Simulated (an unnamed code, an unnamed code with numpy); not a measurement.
# Carriers in In2O3, part 3 of 3

How do electrons and holes move in In2O3? Find the band edges, their curvature and the transport coefficients against doping.

unnamed code; DFT PBEsol, scalar-relativistic, plane waves, PAW; PAW set soft_1.

So far. Step 5 (Band mesh and path): The path shows an indirect gap of 1.11 eV (valence top between Γ and S0, conduction bottom at Γ). The least direct gap is 1.17 eV. Step 8 (Curvature at the band edges): The refined gap is 1.111 eV, 4 meV under the value on the ground-state mesh, which misses an extremum.

## (9) Transport from the interpolated bands (continued)

Rigid bands, constant relaxation time; rows that the mesh does not resolve are left out; y agrees with x. Transport, by row, the first 40 of 43 rows:

```tsv
T (K)	doping (cm^-3, + holes)	mu - E_VBM (eV)	S x (uV/K)	S z (uV/K)	sigma/tau x (1/(Ω m s))	sigma/tau z (1/(Ω m s))	kappa_e/tau x (W/(m K s))	kappa_e/tau z (W/(m K s))	S² sigma/tau x (W/(m K² s))	S² sigma/tau z (W/(m K² s))	R_H, B along z (cm³/C)	Lorenz number (1e-8 V²/K²)	conductivity mass (m_e)	minority/majority carriers	mean S with tau ~ 1/DOS (uV/K)
300	-3.00e20	1.875	-13.8	-13	3.06e19	3.02e19	2.26e14	2.19e14	5.85e9	5.12e9	-0.0209	2.45	0.278	1.50e-31	-4
300	-1.00e20	1.533	-25.9	-24.8	1.28e19	1.26e19	9.32e13	9.06e13	8.56e9	7.77e9	-0.0627	2.42	0.221	2.50e-25	-10.4
300	-3.00e19	1.318	-51.5	-50.2	4.53e18	4.52e18	3.16e13	3.14e13	1.20e10	1.14e10	-0.208	2.32	0.187	3.40e-21	-28.4
300	-1.00e18	1.106	-256.5	-256.4	1.72e17	1.76e17	9.88e11	9.90e11	1.13e10	1.16e10	-6.27	1.9	0.162	3.70e-16	-199.5
300	-1.00e17	1.041	-449.9	-450.3	1.74e16	1.77e16	9.72e10	9.72e10	3.51e9	3.59e9	-62.7	1.85	0.161	4.50e-14	-390.5
300	1.00e17	0.2468	995.7	996.9	7.71e14	1.15e15	3.25e9	5.28e9	7.64e8	1.14e9	53.2	1.46	3.15	4.60e-14	950.1
300	1.00e18	0.1873	797.2	798.5	7.71e15	1.15e16	3.25e10	5.28e10	4.90e9	7.31e9	5.32	1.46	3.15	4.60e-16	751.6
300	3.00e18	0.1589	702.6	703.8	2.31e16	3.44e16	9.74e10	1.58e11	1.14e10	1.70e10	1.77	1.46	3.15	5.10e-17	657
300	1.00e19	0.1277	598.9	600.1	7.70e16	1.14e17	3.25e11	5.28e11	2.76e10	4.12e10	0.532	1.46	3.15	4.60e-18	553.2
300	3.00e19	0.0992	504.3	505.6	2.31e17	3.43e17	9.74e11	1.58e12	5.87e10	8.77e10	0.177	1.46	3.15	5.10e-19	458.6
300	1.00e20	0.0675	400.9	402.3	7.66e17	1.14e18	3.25e12	5.28e12	1.23e11	1.84e11	0.053	1.47	3.17	4.50e-20	355
300	3.00e20	0.0377	307.3	309.1	2.27e18	3.36e18	9.77e12	1.59e13	2.14e11	3.21e11	0.0175	1.49	3.21	4.70e-21	260.8
300	1.00e21	0.0016	207.4	210.8	7.20e18	1.07e19	3.25e13	5.30e13	3.10e11	4.74e11	0.00508	1.57	3.37	3.50e-22	159.4
600	-3.00e20	1.87	-28.7	-28.3	3.06e19	2.99e19	4.42e14	4.32e14	2.52e10	2.40e10	-0.0209	2.41	0.279	2.60e-15	-7.8
600	-1.00e20	1.526	-50.5	-50.4	1.27e19	1.24e19	1.77e14	1.75e14	3.23e10	3.16e10	-0.0627	2.33	0.224	6.20e-12	-21.7
600	-3.00e19	1.305	-97.5	-96.2	4.42e18	4.39e18	5.70e13	5.66e13	4.20e10	4.07e10	-0.209	2.15	0.192	1.50e-9	-57.3
600	-1.00e19	1.187	-164.8	-163	1.57e18	1.58e18	1.87e13	1.87e13	4.27e10	4.20e10	-0.627	1.98	0.179	4.30e-8	-115.6
600	-3.00e18	1.101	-256.3	-254.6	4.85e17	4.90e17	5.50e12	5.50e12	3.19e10	3.18e10	-2.09	1.88	0.174	7.70e-7	-200.8
600	-1.00e18	1.036	-347.1	-345.5	1.63e17	1.65e17	1.82e12	1.82e12	1.96e10	1.97e10	-6.28	1.85	0.172	8.00e-6	-289
600	-1.00e17	0.914	-543.6	-542	1.64e16	1.66e16	1.83e11	1.83e11	4.84e9	4.88e9	-62.8	1.85	0.171	8.50e-4	-484.3
600	1.00e17	0.5483	1023	1048	5.38e14	8.24e14	4.54e10	4.88e10	5.63e8	9.06e8	-0.919	12.2	4.45	8.50e-4	-966.8
600	1.00e18	0.4293	882.2	888.1	5.24e15	8.10e15	4.85e10	7.15e10	4.08e9	6.38e9	5.1	1.51	4.55	8.60e-6	704.5
600	3.00e18	0.3725	788	793.8	1.57e16	2.43e16	1.34e11	2.03e11	9.75e9	1.53e10	1.72	1.41	4.55	9.50e-7	739
600	1.00e19	0.3102	684.4	690.1	5.23e16	8.09e16	4.43e11	6.73e11	2.45e10	3.85e10	0.515	1.4	4.56	8.50e-8	645.4
600	3.00e19	0.2533	589.7	595.5	1.57e17	2.43e17	1.33e12	2.02e12	5.46e10	8.60e10	0.172	1.4	4.56	9.50e-9	551.7
600	1.00e20	0.1908	486.2	492	5.22e17	8.06e17	4.43e12	6.71e12	1.23e11	1.95e11	0.0514	1.4	4.57	8.50e-10	448.4
600	3.00e20	0.1331	392.1	397.9	1.55e18	2.40e18	1.33e13	2.01e13	2.39e11	3.80e11	0.017	1.41	4.61	9.30e-11	354.6
600	1.00e21	0.0678	290.3	296.2	5.03e18	7.82e18	4.41e13	6.64e13	4.24e11	6.86e11	0.00503	1.44	4.73	7.90e-12	254.2
900	-3.00e20	1.862	-43	-42.3	3.03e19	2.97e19	6.45e14	6.29e14	5.61e10	5.30e10	-0.0209	2.36	0.281	9.00e-10	-12.3
900	-1.00e20	1.514	-75	-74.7	1.24e19	1.22e19	2.50e14	2.47e14	6.99e10	6.82e10	-0.063	2.24	0.228	2.40e-7	-35.1
900	-3.00e19	1.283	-136.5	-135.2	4.26e18	4.23e18	7.83e13	7.77e13	7.94e10	7.73e10	-0.21	2.04	0.199	1.60e-5	-86.7
900	-1.00e19	1.149	-213.6	-211.8	1.50e18	1.50e18	2.60e13	2.59e13	6.84e10	6.73e10	-0.63	1.92	0.188	2.70e-4	-157.9
900	-3.00e18	1.036	-309.7	-307.7	4.62e17	4.63e17	7.86e12	7.89e12	4.43e10	4.38e10	-2.09	1.89	0.184	0.0038	-251
900	-1.00e18	0.948	-398.1	-395.4	1.60e17	1.61e17	3.01e12	3.20e12	2.53e10	2.51e10	-6.08	2.13	-	0.034	-339.6
900	-1.00e17	0.8359	-494.5	-478.4	3.95e16	4.00e16	2.14e12	2.95e12	9.66e9	9.16e9	-24.3	6.75	-	0.6	-460.3
900	1.00e17	0.7965	-493.7	-455.3	2.45e16	2.52e16	2.81e12	4.07e12	5.98e9	5.23e9	-38	14.5	-	0.6	-513.7
900	1.00e18	0.6867	17.6	196.2	1.01e16	1.27e16	6.00e12	7.51e12	3150000	4.87e8	-53.5	65.8	-	0.036	-675.6
900	3.00e18	0.6039	622.4	691.6	1.48e16	2.20e16	4.21e12	4.47e12	5.73e9	1.05e10	-7.58	27.7	4.93	0.0042	-722.2
900	1.00e19	0.5108	712	718.6	4.32e16	6.72e16	1.93e12	2.12e12	2.19e10	3.47e10	0.161	4.33	5.51	3.80e-4	-448.9
900	3.00e19	0.4256	637.1	636.7	1.28e17	2.00e17	2.10e12	2.65e12	5.19e10	8.11e10	0.15	1.67	5.57	4.30e-5	251
```

Mean of the diagonal. Table of Seebeck coefficient by p-type doping:

```tsv
p-type doping (cm^-3)	300 K (μV/K)	600 K (μV/K)	900 K (μV/K)
1.0e17	996	1031	-481
1.0e18	798	884	77.1
3.0e18	703	790	646
1.0e19	599	686	714
3.0e19	505	592	637
1.0e20	401	488	535
3.0e20	308	394	441
1.0e21	209	292	338
```

The density of states has structure finer than the step of the table below, so its rows give means over 0.1 eV, whole bins alone (the curve runs from -1.5 to 2.6 eV). Peaks (eV: height): -1.14: 12.8, -0.44: 13.8, -0.14: 29.1.

Density of states against energy, zero at the valence-band maximum; means over each step:

```tsv
energy (eV)	density of states (states/eV/cell)
-1.4	7.29
-1.3	8.80
-1.2	8.91
-1.1	9.86
-1.0	8.93
-0.9	8.73
-0.8	9.43
-0.7	9.54
-0.6	9.36
-0.5	11.1
-0.4	11.7
-0.3	13.7
-0.2	19.6
-0.1	18.4
0.0	3.34
0.1	0
0.2	0
0.3	0
0.4	0
0.5	0
0.6	0
0.7	0
0.8	0
0.9	0
1.0	0
1.1	0.00300
1.2	0.0164
1.3	0.0280
1.4	0.0381
1.5	0.0504
1.6	0.0602
1.7	0.0736
1.8	0.0870
1.9	0.101
2.0	0.115
2.1	0.131
2.2	0.146
2.3	0.167
2.4	0.182
2.5	0.204
```

The hot, lightly doped rows show conduction by both carriers. Its onset is set by the gap, which a semilocal level does not get right.

Settings: bands on 12×12×12 points, 1094 star functions (5 a point), sums on 70×70×70; no shift of the gap.

The thermal density-of-states mass of electrons, 0.15 mₑ, agrees with 0.15 mₑ from the curvature and the valley count.

## (10) Summary of results

```yaml
gap: 1.111 eV, indirect
valence_band_maximum: k = (0.03, 0.03, 0.32)
conduction_band_minimum: Γ
electron_masses_m: 0.15, 0.152, 0.152
hole_masses_m: 1.58, 3.66, 28.4
hole_valleys: 6
seebeck_coefficient_at_300_k_p_type_1e19_cm_minus3_x_y_z: 599, 599, 600 µV/K
```

In2O3 has an indirect gap of 1.11 eV at this level, from k = (0.03, 0.03, 0.32) to Γ, with conductivity masses of 0.15 mₑ (from the curvature) for electrons and 3.2 mₑ for holes. The conduction valley is nearly isotropic. At 1e20 cm⁻³ and 300 K the power factor over τ is larger for holes, by a factor of 17; equal relaxation times are assumed, which favours heavy bands. At low doping and high temperature, carriers excited across this gap cut the Seebeck coefficient and raise the Lorenz number. Between 1e17 and 1e18 cm⁻³ the Seebeck coefficient of holes falls by 198 µV/K, the (k/e) ln 10 = 198 µV/K a decade of a non-degenerate gas. At 300 K and 1e18 cm⁻³ the holes give a Lorenz number of 1.46e-8 V²/K², against 1.86e-8 for one parabolic band: bands that are flat along one direction or narrow against kT pull it down (1.49e-8 in two dimensions). Semilocal functionals usually give gaps that are too small, and light masses that are too light along with them. Spin–orbit coupling is left out, which can shift and split bands of the heavier elements. A valley off the symmetry points is so flat that its masses mean little at room temperature. The PAW files were made for PBE, whichever functional acts on the valence electrons.

Computed beside measured:

| quantity | measured | PBEsol |
| --- | --- | --- |
| band gap (least gap) (eV) | 3.08 | 1.11 (-1.97 eV) |

Measured values from pmc:11650617 (2024).

How well it matches: The band gap is off by -1.97 eV. Local and semilocal functionals usually give gaps below the measured ones. An optical gap can lie under the band gap by the exciton's binding. Spin-orbit coupling, left out here, can change the gap with such heavy elements. Zero-point and thermal motion shift the measured gap.

Wall times in the study that this comes from, which may hold more runs than are used here (unnamed code, PBEsol, In2O3, 10 atoms, k-mesh 6×6×6, cutoff 600 eV), all on 4 threads of Arm Neoverse V2, shared host:

| run | dense mesh | runs | wall time |
| --- | --- | --- | --- |
| SCF | – | 1 | 4.9 s |
| cell relaxation | – | 2 | 13 to 24 s each |
| SCF, dense-mesh levels and bands, from a saved state | 12×12×12 | 1 | 26 s |
| SCF and states at listed k-points, from a saved state | – | 3 | 7.4 to 20 s each |

Each time is that of one step. Some steps read the files of earlier runs, which need not all be listed here.

[Launcher and loader lines and one remark on files are left out of these logs.]

[Logs are printed without paths, hosts, clocks, repeated set-up lines and the standing remarks that a program may print on its own settings, such as how far it seeks lower states.]

[Hosts, paths, dates, database ids (printed as entryN), source tags and the programs' standing remarks are cut or masked in the printed files.]
